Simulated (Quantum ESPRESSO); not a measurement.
## CaSe (Fm-3m): a volume series of phonon spectra

Aim: how the vibrations of CaSe shift with volume, and the expansion that follows.

Measurements to reproduce:
- heat capacity C_P per formula unit 48.1 J/mol/K near room temperature (given in “High-Throughput Prediction of Finite-Temperature Properties using the Quasi-Harmonic Approximation”, 2016, arXiv:1603.06924)

Calculated with Quantum ESPRESSO 7.5; DFT PBE+D3(BJ), scalar-relativistic, plane waves, GBRV ultrasoft pseudopotentials.

The database entry behind the starting cell differs from later determinations by our own check (0.1 to 0.3 % short, probably kX units), so it need not match the best structure at ambient conditions.

**1. Set-up**

The structure is cubic, space group Fm-3m (No. 225). Conventional cell: a = 5.912 Å, b = 5.912 Å, c = 5.912 Å, α = 90.00°, β = 90.00°, γ = 90.00°. Nearest to Ca lie 6 Se at 2.96 Å. Nearest to Se lie 6 Ca at 2.96 Å. Farther neighbours and most contacts between anions are not listed.

**2. A first coarse run**

A cheap single point shows whether the cell is a metal or an insulator and how far it is from rest; that sets the k-mesh and the occupations of what follows.

probe.in reads:

```
 &control
    calculation='scf',
    prefix='x',
    outdir='./tmp',
    pseudo_dir='./pseudo',
    tprnfor=.true.,
    tstress=.true.,
    verbosity='high',
 /
 &system
    ibrav=0,
    nat=2,
    ntyp=2,
    ecutwfc=40.0,
    ecutrho=240.0,
    occupations='smearing',
    smearing='gaussian',
    degauss=0.01,
    vdw_corr='grimme-d3',
    dftd3_version=4,
    dftd3_threebody=.false.,
 /
 &electrons
    conv_thr=1.0d-07,
    mixing_beta=0.7,
    electron_maxstep=100,
 /
ATOMIC_SPECIES
 Ca     40.0780  Ca.upf
 Se     78.9710  Se.upf
CELL_PARAMETERS angstrom
     0.000000000    2.956000000    2.956000000
     2.956000000    0.000000000    2.956000000
     2.956000000    2.956000000    0.000000000
ATOMIC_POSITIONS crystal
 Ca     0.000000000   0.000000000   0.000000000
 Se     0.500000000   0.500000000   0.500000000
K_POINTS automatic
 6 6 6 0 0 0
```

Command:

```
$ OMP_NUM_THREADS=1 mpirun -n 4 pw.x -nk 4 -in probe.in > probe.out
```

The log of the run:

```text
Program PWSCF v.7.5

     This program is part of the open-source Quantum ESPRESSO suite
     for quantum simulation of materials; please cite
         "P. Giannozzi et al., J. Phys.:Condens. Matter 21 395502 (2009);
         "P. Giannozzi et al., J. Phys.:Condens. Matter 29 465901 (2017);
         "P. Giannozzi et al., J. Chem. Phys. 152 154105 (2020);
     in publications or presentations arising from this work. More details at

     Message from routine setup:
     using ibrav=0 with symmetry is DISCOURAGED, use correct ibrav instead

     G-vector sticks info
     --------------------
     sticks:   dense  smooth     PW     G-vecs:    dense   smooth      PW
     Sum        1039     685    211                22075    11935    2085

     Using Slab Decomposition

     bravais-lattice index     =            0
     lattice parameter (alat)  =       7.8998  a.u.
     unit-cell volume          =     348.6100 (a.u.)^3
     number of atoms/cell      =            2
     number of atomic types    =            2
     number of electrons       =        16.00
     number of Kohn-Sham states=           12
     kinetic-energy cutoff     =      40.0000  Ry
     charge density cutoff     =     240.0000  Ry
     scf convergence threshold =      1.0E-07
     mixing beta               =       0.7000
     number of iterations used =            8  plain     mixing
     Exchange-correlation= SLA  PW   PBE  PBE
                           (   1   4   3   4   0   0   0)

     celldm(1)=   7.899840  celldm(2)=   0.000000  celldm(3)=   0.000000
     celldm(4)=   0.000000  celldm(5)=   0.000000  celldm(6)=   0.000000

     crystal axes: (cart. coord. in units of alat)
               a(1) = (   0.000000   0.707107   0.707107 )
               a(2) = (   0.707107   0.000000   0.707107 )
               a(3) = (   0.707107   0.707107   0.000000 )

     reciprocal axes: (cart. coord. in units 2 pi/alat)
               b(1) = ( -0.707107  0.707107  0.707107 )
               b(2) = (  0.707107 -0.707107  0.707107 )
               b(3) = (  0.707107  0.707107 -0.707107 )

     PseudoPot. # 1 for Ca read from file:
     ./pseudo/Ca.upf
     Pseudo is Ultrasoft + core correction, Zval = 10.0
     Using radial grid of  845 points,  6 beta functions with:
                l(1) =   0
                l(2) =   0
                l(3) =   1
                l(4) =   1
                l(5) =   2
                l(6) =   2
     Q(r) pseudized with  8 coefficients,  rinner =    1.500   1.500   1.500
                                                       1.500   1.500

     PseudoPot. # 2 for Se read from file:
     ./pseudo/Se.upf
     Pseudo is Ultrasoft + core correction, Zval =  6.0
     Using radial grid of  877 points,  6 beta functions with:
                l(1) =   0
                l(2) =   0
                l(3) =   1
                l(4) =   1
                l(5) =   2
                l(6) =   2
     Q(r) pseudized with  8 coefficients,  rinner =    1.300   1.300   1.300
                                                       1.300   1.300

     atomic species   valence    mass     pseudopotential
     Ca               10.00    40.07800     Ca( 1.00)
     Se                6.00    78.97100     Se( 1.00)

     48 Sym. Ops., with inversion, found

                                    s                        frac. trans.

      isym =  1     identity

 cryst.   s( 1) = (     1          0          0      )
                  (     0          1          0      )
                  (     0          0          1      )

 cart.    s( 1) = (  1.0000000 -0.0000000  0.0000000 )
                  ( -0.0000000  1.0000000  0.0000000 )
                  ( -0.0000000  0.0000000  1.0000000 )

      isym =  2     180 deg rotation - cart. axis [0,0,1]

 cryst.   s( 2) = (     0          1         -1      )
                  (     1          0         -1      )
                  (     0          0         -1      )

 cart.    s( 2) = ( -1.0000000  0.0000000  0.0000000 )
                  (  0.0000000 -1.0000000  0.0000000 )
                  (  0.0000000 -0.0000000  1.0000000 )

      isym =  3     180 deg rotation - cart. axis [0,1,0]

 cryst.   s( 3) = (     0         -1          1      )
                  (     0         -1          0      )
                  (     1         -1          0      )

 cart.    s( 3) = ( -1.0000000 -0.0000000 -0.0000000 )
                  (  0.0000000  1.0000000 -0.0000000 )
                  (  0.0000000  0.0000000 -1.0000000 )

      isym =  4     180 deg rotation - cart. axis [1,0,0]

 cryst.   s( 4) = (    -1          0          0      )
                  (    -1          0          1      )
                  (    -1          1          0      )

 cart.    s( 4) = (  1.0000000  0.0000000 -0.0000000 )
                  ( -0.0000000 -1.0000000 -0.0000000 )
                  ( -0.0000000 -0.0000000 -1.0000000 )

      isym =  5     180 deg rotation - cart. axis [1,1,0]

 cryst.   s( 5) = (    -1          0          1      )
[...]
cart.    s( 5) = ( -0.0000000  1.0000000 -0.0000000 )
[...]
isym =  6     180 deg rotation - cart. axis [1,-1,0]

 cryst.   s( 6) = (     0         -1          0      )
[...]
cart.    s( 6) = (  0.0000000 -1.0000000 -0.0000000 )
[...]
isym =  7      90 deg rotation - cart. axis [0,0,-1]

 cryst.   s( 7) = (     0          1          0      )
[...]
cart.    s( 7) = (  0.0000000  1.0000000  0.0000000 )
[...]
isym =  8      90 deg rotation - cart. axis [0,0,1]

 cryst.   s( 8) = (     1          0         -1      )
[...]
cart.    s( 8) = ( -0.0000000 -1.0000000  0.0000000 )
[...]
isym =  9     180 deg rotation - cart. axis [1,0,1]

 cryst.   s( 9) = (    -1          1          0      )
[...]
cart.    s( 9) = (  0.0000000  0.0000000  1.0000000 )
[...]
isym = 10     180 deg rotation - cart. axis [-1,0,1]

 cryst.   s(10) = (     0          0         -1      )
[...]
cart.    s(10) = ( -0.0000000  0.0000000 -1.0000000 )
[...]
isym = 11      90 deg rotation - cart. axis [0,1,0]

 cryst.   s(11) = (     0          0          1      )
[...]
cart.    s(11) = ( -0.0000000 -0.0000000  1.0000000 )
[...]
isym = 12      90 deg rotation - cart. axis [0,-1,0]

 cryst.   s(12) = (     1         -1          0      )
[...]
9.2020  10.1284  10.4917  10.6471

     occupation numbers
     1.0000   1.0000   1.0000   1.0000   1.0000   1.0000   1.0000   1.0000
     0.0000   0.0000   0.0000   0.0000

          k = 0.3536 0.1179-0.1179 (  1484 PWs)   bands (ev):

   -33.7196 -14.7798 -14.7278 -14.7267  -5.3185   3.7065   5.0606   5.2638
     9.2942  10.9007  11.0186  11.5867

     occupation numbers
     1.0000   1.0000   1.0000   1.0000   1.0000   1.0000   1.0000   1.0000
     0.0000   0.0000   0.0000   0.0000

          k =-0.2357-0.4714 0.4714 (  1493 PWs)   bands (ev):

   -33.7174 -14.8124 -14.7355 -14.7276  -5.0939   3.0868   4.5749   4.9060
    10.0877  11.5282  11.6592  11.8718

     occupation numbers
     1.0000   1.0000   1.0000   1.0000   1.0000   1.0000   1.0000   1.0000
     0.0000   0.0000   0.0000   0.0000

          k =-0.1179-0.3536 0.3536 (  1487 PWs)   bands (ev):

   -33.7179 -14.8049 -14.7401 -14.7214  -5.1346   3.2035   4.6518   4.8901
    10.5012  11.0459  11.4476  11.7312

     occupation numbers
     1.0000   1.0000   1.0000   1.0000   1.0000   1.0000   1.0000   1.0000
     0.0000   0.0000   0.0000   0.0000

          k = 0.0000-0.2357 0.2357 (  1492 PWs)   bands (ev):

[...]
occupation numbers
[...]
k = 0.4714 0.0000-0.0000 (  1479 PWs)   bands (ev):

[...]
occupation numbers
[...]
k =-0.1179-0.5893 0.5893 (  1492 PWs)   bands (ev):

[...]
occupation numbers
[...]
k =-0.0000-0.4714 0.4714 (  1484 PWs)   bands (ev):

[...]
occupation numbers
[...]
k =-0.7071 0.0000 0.0000 (  1524 PWs)   bands (ev):

   -33.7157 -14.7961 -14.7466 -14.7466  -5.1803   3.5171   5.1067   5.1067
     8.0660  11.0842  11.1065  12.0841

     occupation numbers
     1.0000   1.0000   1.0000   1.0000   1.0000   1.0000   1.0000   1.0000
     0.0000   0.0000   0.0000   0.0000

          k =-0.2357-0.4714 0.7071 (  1492 PWs)   bands (ev):

   -33.7174 -14.7904 -14.7496 -14.7312  -5.1632   3.4783   4.6539   4.8575
     9.6121  11.0989  11.5962  11.7522

     occupation numbers
     1.0000   1.0000   1.0000   1.0000   1.0000   1.0000   1.0000   1.0000
     0.0000   0.0000   0.0000   0.0000

          k =-0.1179-0.3536 0.5893 (  1498 PWs)   bands (ev):

   -33.7163 -14.7929 -14.7588 -14.7377  -5.0839   3.5158   4.2276   4.7062
    10.4816  10.5611  11.7796  11.9471

     occupation numbers
     1.0000   1.0000   1.0000   1.0000   1.0000   1.0000   1.0000   1.0000
     0.0000   0.0000   0.0000   0.0000

          k =-0.7071 0.2357 0.0000 (  1494 PWs)   bands (ev):

   -33.7157 -14.7837 -14.7589 -14.7515  -5.1135   3.7565   4.4622   4.5315
     9.3606  11.2273  11.3939  11.8539

     occupation numbers
     1.0000   1.0000   1.0000   1.0000   1.0000   1.0000   1.0000   1.0000
     0.0000   0.0000   0.0000   0.0000

     the Fermi energy is     7.4322 ev

!    total energy              =    -118.87746441 Ry
     estimated scf accuracy    <       0.00000003 Ry
     smearing contrib. (-TS)   =      -0.00000000 Ry
     internal energy E=F+TS    =    -118.87746441 Ry

     The total energy is F=E-TS. E is the sum of the following terms:
     one-electron contribution =     -28.99246502 Ry
     hartree contribution      =      19.42243816 Ry
     xc contribution           =     -41.73793171 Ry
     ewald contribution        =     -67.51746152 Ry
     DFT-D3 Dispersion         =      -0.05204433 Ry

     convergence has been achieved in   7 iterations

     Forces acting on atoms (cartesian axes, Ry/au):

     atom    1 type  1   force =    -0.00000000   -0.00000000    0.00000000
     atom    2 type  2   force =    -0.00000000    0.00000000    0.00000000
     The non-local contrib.  to forces
     atom    1 type  1   force =    -0.00000000    0.00000000    0.00000000
     atom    2 type  2   force =    -0.00000000   -0.00000000    0.00000000
     The ionic contribution  to forces
     atom    1 type  1   force =    -0.00000000   -0.00000000   -0.00000000
     atom    2 type  2   force =    -0.00000000    0.00000000   -0.00000000
     The local contribution  to forces
     atom    1 type  1   force =    -0.00000000   -0.00000000   -0.00000000
     atom    2 type  2   force =     0.00000000   -0.00000000    0.00000000
     The core correction contribution to forces
     atom    1 type  1   force =    -0.00000000   -0.00000000    0.00000000
     atom    2 type  2   force =     0.00000000    0.00000000    0.00000000
     The Hubbard contrib.    to forces
     atom    1 type  1   force =     0.00000000    0.00000000    0.00000000
     atom    2 type  2   force =     0.00000000    0.00000000    0.00000000
     The SCF correction term to forces
     atom    1 type  1   force =     0.00000000   -0.00000000   -0.00000000
     atom    2 type  2   force =     0.00000000   -0.00000000    0.00000000

     DFT-D3 dispersion contribution to forces:
     atom    1 type  1   force =     0.00000000   -0.00000000   -0.00000000
     atom    2 type  2   force =    -0.00000000    0.00000000    0.00000000

     Total force =     0.000000     Total SCF correction =     0.000000

     DFT-D3 dispersion Force =     0.000000

     Computing stress (Cartesian axis) and pressure

          total   stress  (Ry/bohr**3)                   (kbar)     P=      -11.10
  -0.00007543  -0.00000000  -0.00000000          -11.10       -0.00       -0.00
  -0.00000000  -0.00007543  -0.00000000           -0.00      -11.10       -0.00
  -0.00000000  -0.00000000  -0.00007543           -0.00       -0.00      -11.10

     kinetic stress (kbar)   7636.65     -0.00      0.00
                               -0.00   7636.65     -0.00
                                0.00     -0.00   7636.65

     local   stress (kbar)  -2744.71     -0.00     -0.00
                               -0.00  -2744.71     -0.00
                               -0.00     -0.00  -2744.71

     nonloc. stress (kbar)   4324.82      0.00     -0.00
                                0.00   4324.82     -0.00
                               -0.00     -0.00   4324.82

     hartree stress (kbar)   2731.93      0.00      0.00
                                0.00   2731.93      0.00
                                0.00      0.00   2731.93

     exc-cor stress (kbar)   8874.46     -0.00      0.00
                               -0.00   8874.46      0.00
                                0.00      0.00   8874.46

     corecor stress (kbar) -11314.70     -0.00     -0.00
                               -0.00 -11314.70     -0.00
                               -0.00     -0.00 -11314.70

     ewald   stress (kbar)  -9496.92      0.00      0.00
                                0.00  -9496.92      0.00
                                0.00      0.00  -9496.92

     hubbard stress (kbar)      0.00      0.00      0.00
                                0.00      0.00      0.00
                                0.00      0.00      0.00

     DFT-D   stress (kbar)    -22.63      0.00      0.00
[...]
XDM     stress (kbar)      0.00      0.00      0.00
[...]
dft-nl  stress (kbar)      0.00      0.00      0.00
                                0.00      0.00      0.00
                                0.00      0.00      0.00

     TS-vdW  stress (kbar)      0.00      0.00      0.00
                                0.00      0.00      0.00
                                0.00      0.00      0.00

     MDB     stress (kbar)      0.00      0.00      0.00
                                0.00      0.00      0.00
                                0.00      0.00      0.00

     3D-RISM stress (kbar)      0.00      0.00      0.00
                                0.00      0.00      0.00
                                0.00      0.00      0.00

     Writing all to output data dir ./tmp/x.save/ :
     XML data file, charge density, pseudopotentials, collected wavefunctions

   JOB DONE.
```

Run time: 2.4 s. Hardware: 4 MPI ranks of Arm Neoverse V2, shared host; 9.3 s of CPU time.

Numbers from this step:

```
volume per atom   : 25.83 Å³
pressure          : -1.110 GPa
gap on the k-mesh : 2.024 eV
```

The start is under -1.1 GPa at this level and looks like an insulator or semiconductor on this mesh.

[end of part 1 of 9]

[Logs are printed without paths, hosts, clocks, repeated set-up lines and the standing remarks that a program may print on its own settings, such as how far it seeks lower states.]

[Hosts, paths, dates, database ids (printed as entryN), source tags and the programs' standing remarks are cut or masked in the printed files.]

[A step with changed settings may run another functional than the one named; its input shows which.]

[Of the runs on displaced cells, only some may be shown.]
